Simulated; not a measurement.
**SrMoO3 (Pm-3m): from the cell to its phonons**

How does SrMoO3 (Pm-3m) vibrate, and is this structure a minimum?

Main program and level: unnamed code; DFT PBEsol, scalar-relativistic, plane waves, PAW; PAW set soft_1.

Most raw output is cut from this account.

## 1. Set-up

The structure is cubic, space group Pm-3m (No. 221). Conventional cell: a = 4.081 Å, b = 4.081 Å, c = 4.081 Å, α = 90.00°, β = 90.00°, γ = 90.00°. Nearest to Sr lie 12 O at 2.89 Å. Nearest to Mo lie 6 O at 2.04 Å. Nearest to O lie 2 Mo at 2.04 Å and 4 Sr at 2.89 Å. Farther neighbours and most contacts between anions are not listed.

## 2. Rough relaxation

A rough relaxation comes first, because large forces or stress need no tight tolerances yet.

Input file input.yaml:

```yaml
crystal:
  lattice:
    - [4.080579, 0.0, 0.0]
    - [0.0, 4.080579, 0.0]
    - [0.0, 0.0, 4.080579]
  atoms:
    - { symbol: Sr, position: [0.5, 0.5, 0.5] }
    - { symbol: Mo, position: [0.0, 0.0, 0.0] }
    - { symbol: O, position: [0.5, 0.0, 0.0] }
    - { symbol: O, position: [0.0, 0.5, 0.0] }
    - { symbol: O, position: [0.0, 0.0, 0.5] }
kpoints:
  mp_grid: { grid: [6, 6, 6] }
hamiltonian:
  xc: pbesol
  pseudopotentials: { kind: paw, paw: { folder: soft_1 }, xc_functional: pbe }
scf:
  occupations: { method: gaussian, width: 0.1 }
output:
  forces: true
  stress: true
  eigenvalues: true
relax:
  adjacent_minimum: "off"
  f_tol: 0.05
  max_steps: 80
  cell: { stress_tol: 0.5 }
```

Run with:

```console
$ dft run input.yaml --threads 4 --pin off --max-ram 10240MiB --backend cpu --events-out ev --progress --plain --runs-dir out
```

It took 3.6 s on 4 threads of Arm Neoverse V2, shared host; peak memory 0.36 GiB.

Relaxation path:

```
step  energy less that of the first step (eV)  largest force component (eV/Å)  pressure (GPa)  volume (Å³)
   1                                   0.0000                          0.0000          -15.47        67.95
   2                                  -0.3177                          0.0000            4.63        60.50
   3                                  -0.3327                          0.0000           -0.73        62.06
   4                                  -0.3337                          0.0000           -0.03        61.84
  5*                                  -0.3264                          0.0000           -0.29        61.84
```

Relaxation steps marked * repeat the geometry before them on a plane-wave basis chosen anew for their cell, so energy and pressure can jump there.

Forces are held to the 48 operations that the run works with; a distortion that breaks them can't arise in this run.

```
conventional cell, symmetrised  before  after  change
                         a (Å)   4.081  3.955  -3.1 %
                         b (Å)   4.081  3.955  -3.1 %
                         c (Å)   4.081  3.955  -3.1 %
              volume (Å³/atom)   13.59  12.37  -9.0 %
```

The relaxed structure:

```cif
data_structure
_symmetry_space_group_name_H-M 'P 1'
_symmetry_Int_Tables_number 1
_cell_length_a 3.9546
_cell_length_b 3.9546
_cell_length_c 3.9546
_cell_angle_alpha 90.000
_cell_angle_beta 90.000
_cell_angle_gamma 90.000
_cell_volume 61.84
loop_
_atom_site_label
_atom_site_type_symbol
_atom_site_fract_x
_atom_site_fract_y
_atom_site_fract_z
_atom_site_occupancy
Sr1 Sr 0.50000 0.50000 0.50000 1
Mo2 Mo 0.00000 0.00000 0.00000 1
O3 O 0.50000 0.00000 0.00000 1
O4 O 0.00000 0.50000 0.00000 1
O5 O 0.00000 0.00000 0.50000 1
```

Numbers from this step:

```
pressure          : -0.2872 GPa
volume per atom   : 12.37 Å³
gap on the k-mesh : 0 eV
```

In this step the volume went from 13.59 to 12.37 Å³/atom.

## 3. Bringing the structure to rest

The cell and atoms are relaxed, since residual forces and stress would shift the frequencies.

Changes to input.yaml since step 2:

```diff
@@ -2,5 +2,5 @@
   lattice:
-    - [4.080579, 0.0, 0.0]
-    - [0.0, 4.080579, 0.0]
-    - [0.0, 0.0, 4.080579]
+    - [3.9545855969, 0.0, 0.0]
+    - [0.0, 3.9545855969, 0.0]
+    - [0.0, 0.0, 3.9545855969]
   atoms:
@@ -12,3 +12,3 @@
 kpoints:
-  mp_grid: { grid: [6, 6, 6] }
+  mp_grid: { grid: [10, 10, 10] }
 hamiltonian:
@@ -22,6 +22,10 @@
   eigenvalues: true
+  write_density: true
+  write_potential: true
+  elf: true
+  volumetric_format: npy
 relax:
   adjacent_minimum: "off"
-  f_tol: 0.05
+  f_tol: 0.005
   max_steps: 80
-  cell: { stress_tol: 0.5 }
+  cell: { stress_tol: 0.05 }
```

It took 6.8 s on 4 threads; peak memory 0.42 GiB.

Little changed from the start: no atom moved by 0.005 Å and no cell edge by 0.1 %.

Numbers from this step:

* pressure: -0.01027 GPa
* volume per atom: 12.34 Å³

Electrostatic potential energy in the ac plane at fractional y = 0.000, with atoms of Mo and O within 0.2 Å of it. With pseudopotentials it is smooth inside the atoms' cores, unlike the true potential.

Ten even steps from '0' (-60 eV) to '9' (16 eV), each cell a mean:
```
00368643478520
12579865688742
56799999999875
88999999999988
67999999999987
44799999999964
24699999999953
34799999999964
56999999999986
88999999999998
66899999999976
23689976799753
00368644478620
00268532468510
```
Columns run along a (4.0 Å; values clipped at the 3rd and 97th percentile), rows up along c (4.0 Å). Atoms in or near the plane, at fractional coordinates: Mo at (0.00, 0.00), O at (0.50, 0.00), O at (0.00, 0.50).

ELF in the ac plane at fractional y = 0.000, with atoms of Mo and O within 0.2 Å of it. It is the smooth field of the valence electrons, not physical close to the nuclei.

Ten even steps from '_' (0.02) to '@' (0.80), each cell a mean:
```
**%%##--++@@%%**%%@@--==%%%%
%%%%**::==@@@@@@@@%%----##%%
==--::..::**%%@@%%++::..--==
==--::....::==++==::..::----
@@@@##==..__....____::++%%@@
##@@@@##::__________==%%@@%%
==##@@%%==________..++@@@@**
**%%@@##--________..==%%@@%%
@@@@%%++..__________::**@@@@
++++==::....--==::....::==++
--::::..::++##%%##==....::--
####++::==%%@@@@@@##::::**##
##%%##::++@@%%##@@@@----%%%%
==####--++@@**==##@@====%%**
```
Columns run along a (4.0 Å), rows up along c (4.0 Å). Atoms in or near the plane, at fractional coordinates: Mo at (0.00, 0.00), O at (0.50, 0.00), O at (0.00, 0.50).

Valence density in the ac plane at fractional y = 0.000, with atoms of Mo and O within 0.2 Å of it. It is the smooth field of the valence electrons, not physical close to the nuclei.

Values in e/Å³, 14 rows by 14 columns, each cell a mean:
```
6.7 5.7 2.9 1.0 0.9 2.3 4.9 6.2 4.2 1.7 0.8 1.4 3.9 6.1
4.5 3.6 1.7 0.7 0.6 1.2 2.2 2.8 2.0 0.9 0.5 0.9 2.3 3.9
1.6 1.3 0.7 0.3 0.3 0.4 0.7 0.8 0.6 0.4 0.3 0.4 0.9 1.4
0.9 0.7 0.4 0.2 0.2 0.2 0.2 0.2 0.2 0.2 0.2 0.3 0.5 0.8
2.1 1.5 0.7 0.3 0.1 0.1 0.1 0.1 0.1 0.1 0.2 0.4 0.9 1.7
5.4 3.7 1.3 0.4 0.2 0.1 0.0 0.0 0.0 0.1 0.2 0.6 2.0 4.2
7.9 5.4 1.9 0.5 0.2 0.1 0.0 0.0 0.0 0.1 0.2 0.8 2.8 6.2
6.2 4.2 1.5 0.5 0.2 0.1 0.0 0.0 0.0 0.1 0.2 0.7 2.2 4.9
2.9 2.1 0.9 0.3 0.1 0.1 0.1 0.1 0.1 0.1 0.2 0.4 1.2 2.3
1.1 0.8 0.5 0.2 0.2 0.1 0.2 0.2 0.2 0.1 0.2 0.3 0.6 0.9
1.2 1.0 0.5 0.3 0.2 0.3 0.5 0.5 0.4 0.3 0.2 0.3 0.7 1.0
3.4 2.7 1.3 0.5 0.5 0.9 1.5 1.9 1.3 0.7 0.4 0.7 1.7 2.9
6.3 5.4 2.7 1.0 0.8 2.1 4.2 5.4 3.7 1.5 0.7 1.3 3.6 5.7
7.0 6.3 3.4 1.2 1.1 2.9 6.2 7.9 5.4 2.1 0.9 1.6 4.5 6.7
```
Columns run along a (4.0 Å), rows up along c (4.0 Å). Atoms in or near the plane, at fractional coordinates: Mo at (0.00, 0.00), O at (0.50, 0.00), O at (0.00, 0.50).

In this step the volume went from 12.37 to 12.34 Å³/atom.

## 4. Relaxing to small forces for the phonons

Phonons need a cell at rest on their own settings, so the relaxation is repeated with tight tolerances on forces and stress on the k mesh and occupations of the first response run.

input.yaml, the sections that differ from step 3:

```yaml
crystal:
  lattice:
    - [3.9514142887, 0.0, 0.0]
    - [0.0, 3.9514142887, 0.0]
    - [0.0, 0.0, 3.9514142887]
  atoms:
    - { symbol: Sr, position: [0.5, 0.5, 0.5] }
    - { symbol: Mo, position: [0.0, 0.0, 0.0] }
    - { symbol: O, position: [0.5, 0.0, 0.0] }
    - { symbol: O, position: [0.0, 0.5, 0.0] }
    - { symbol: O, position: [0.0, 0.0, 0.5] }
kpoints:
  mp_grid: { grid: [12, 12, 12] }
scf:
  occupations: { method: methfessel_paxton, width: 0.2 }
relax:
  adjacent_minimum: "off"
  f_tol: 0.001
  max_steps: 60
  cell: { stress_tol: 0.01 }
# hamiltonian, output: as in step 3
```

The job ended after 9.6 s (4 threads; peak memory 0.46 GiB; 36 s of CPU time).

Little changed from the start: no atom moved by 0.005 Å and no cell edge by 0.1 %.

This step gave:

```
pressure        : -0.003232 GPa
volume per atom : 12.33 Å³
```

ELF in the ac plane at fractional y = 0.000, with atoms of Mo and O within 0.2 Å of it. It is the smooth field of the valence electrons, not physical close to the nuclei.

Values, 14 rows by 14 columns, each cell a mean:
```
0.56 0.68 0.59 0.26 0.46 0.79 0.67 0.55 0.72 0.73 0.33 0.34 0.68 0.65
0.66 0.68 0.50 0.21 0.38 0.75 0.80 0.78 0.80 0.66 0.27 0.27 0.59 0.68
0.35 0.33 0.23 0.14 0.23 0.53 0.70 0.74 0.67 0.43 0.18 0.16 0.27 0.34
0.35 0.32 0.25 0.15 0.12 0.23 0.38 0.45 0.35 0.17 0.12 0.18 0.27 0.33
0.74 0.72 0.60 0.35 0.13 0.07 0.10 0.13 0.09 0.08 0.17 0.43 0.66 0.73
0.63 0.75 0.78 0.60 0.25 0.05 0.03 0.03 0.03 0.09 0.35 0.67 0.80 0.72
0.35 0.63 0.80 0.68 0.34 0.07 0.02 0.02 0.03 0.13 0.45 0.74 0.78 0.55
0.55 0.72 0.79 0.63 0.28 0.06 0.03 0.02 0.03 0.10 0.38 0.70 0.80 0.67
0.78 0.79 0.69 0.44 0.16 0.06 0.06 0.07 0.05 0.07 0.23 0.53 0.75 0.79
0.48 0.44 0.33 0.19 0.11 0.16 0.28 0.34 0.25 0.13 0.12 0.23 0.38 0.46
0.26 0.25 0.19 0.13 0.19 0.44 0.63 0.68 0.60 0.35 0.15 0.14 0.21 0.26
0.59 0.59 0.41 0.19 0.33 0.69 0.79 0.80 0.78 0.60 0.25 0.23 0.50 0.59
0.61 0.71 0.59 0.25 0.44 0.79 0.72 0.63 0.75 0.72 0.32 0.33 0.68 0.68
0.39 0.61 0.59 0.26 0.48 0.78 0.55 0.35 0.63 0.74 0.35 0.35 0.66 0.56
```
Columns run along a (4.0 Å), rows up along c (4.0 Å). Atoms in or near the plane, at fractional coordinates: Mo at (0.00, 0.00), O at (0.50, 0.00), O at (0.00, 0.50).

Valence density in the ac plane at fractional y = 0.000, with atoms of Mo and O within 0.2 Å of it. It is the smooth field of the valence electrons, not physical close to the nuclei.

Ten even steps from '_' (0.0 e/Å³) to '@' (7.9 e/Å³), each cell a mean:
```
%%##--....::**##++::__..==##
++==::____..::--::..__..::==
::..____________________....
..__________________________
::..____________________..::
**==..__________________::++
@@**::__________________--##
##++..__________________::**
--::..__________________..::
....______________________..
....______________________..
==--..____....::..______::--
##**--....::++**==..__..==##
%%##==....--##@@**::..::++%%
```
Columns run along a (4.0 Å), rows up along c (4.0 Å). Atoms in or near the plane, at fractional coordinates: Mo at (0.00, 0.00), O at (0.50, 0.00), O at (0.00, 0.50).

Electrostatic potential energy in the ac plane at fractional y = 0.000, with atoms of Mo and O within 0.2 Å of it. With pseudopotentials it is smooth inside the atoms' cores, unlike the true potential.

Ten even steps from '0' (-60 eV) to '9' (16 eV), each cell a mean:
```
00368643478520
12579865688742
56799999999875
88999999999988
67999999999987
44799999999964
24699999999953
34799999999964
56999999999986
88999999999998
66899999999976
23689976799753
00368644478620
00268532468510
```
Columns run along a (4.0 Å; values clipped at the 3rd and 97th percentile), rows up along c (4.0 Å). Atoms in or near the plane, at fractional coordinates: Mo at (0.00, 0.00), O at (0.50, 0.00), O at (0.00, 0.50).

The forces vanish by symmetry and the pressure is -0.003 GPa, within the tolerances set. The cell now holds 12.33 Å³/atom.

## 5. Linear response at the zone centre

The zone centre comes first: it holds the modes that light can see, as far as symmetry allows. No field response is asked, since the mesh shows no gap.

input.yaml, the sections that differ from step 4:

```yaml
crystal:
  lattice:
    - [3.9505404181, 0.0, 0.0]
    - [0.0, 3.9505404181, 0.0]
    - [0.0, 0.0, 3.9505404181]
  atoms:
    - { symbol: Sr, position: [0.5, 0.5, 0.5] }
    - { symbol: Mo, position: [0.0, 0.0, 0.0] }
    - { symbol: O, position: [0.5, 0.0, 0.0] }
    - { symbol: O, position: [0.0, 0.5, 0.0] }
    - { symbol: O, position: [0.0, 0.0, 0.5] }
output:
  eigenvalues: true
phonons:
  method: dfpt
# kpoints, hamiltonian, scf: as in step 4
# relax: removed
```

The job ended after 68 s (4 threads; peak memory 1.8 GiB; 4.3 min of CPU time).

Numbers from this step:

* sum-rule residual before enforcement: 2.79e-4 eV/Å²
* point group: m-3m
* highest optical mode at the zone centre (no LO-TO term): 643.9 cm⁻¹
* lowest optical zone-centre mode: 104.8 cm⁻¹

Patterns of degenerate modes are one choice out of their space. Modes at Γ, with each element's share of the kinetic energy:

```
mode  frequency (cm⁻¹)  symmetry  Sr %  Mo %  O %
   1               0.0  acoustic    38    41   21
   2               0.0  acoustic    38    41   21
   3               0.0  acoustic    38    41   21
   4             104.8       T1u    62    23   15
   5             104.8       T1u    62    23   15
   6             104.8       T1u    62    23   15
   7             315.6       T2u     0     0  100
   8             315.6       T2u     0     0  100
   9             315.6       T2u     0     0  100
  10             383.9       T1u     0    27   72
  11             383.9       T1u     0    27   72
  12             383.9       T1u     0    27   72
  13             643.9       T1u     0     9   91
  14             643.9       T1u     0     9   91
  15             643.9       T1u     0     9   91
```

Displacements in mode 4 (104.8 cm⁻¹), the largest set to 1:
```
Sr1  0.00  1.00 -0.81
Mo2  0.00 -0.58  0.47
O3   0.00 -0.70  0.56
O4   0.00 -0.61  0.56
O5   0.00 -0.70  0.49
```

Displacements in mode 8 (315.6 cm⁻¹), the largest set to 1:
```
Sr1  0.00  0.00  0.00
Mo2  0.00  0.00  0.00
O3   0.00  0.36 -1.00
O4  -0.28  0.00  1.00
O5   0.28 -0.36  0.00
```

Before it was imposed, the acoustic sum rule was missed by 2.8e-4 eV/Å². Small misses are needed for a sound result but don't prove that mesh and cutoff are converged. The lowest optical mode is real, 105 cm⁻¹.

[end of part 1 of 2]

[Logs are printed without paths, hosts, clocks, repeated set-up lines and the standing remarks that a program may print on its own settings, such as how far it seeks lower states.]

[Hosts, paths, dates, database ids (printed as entryN), source tags and the programs' standing remarks are cut or masked in the printed files.]
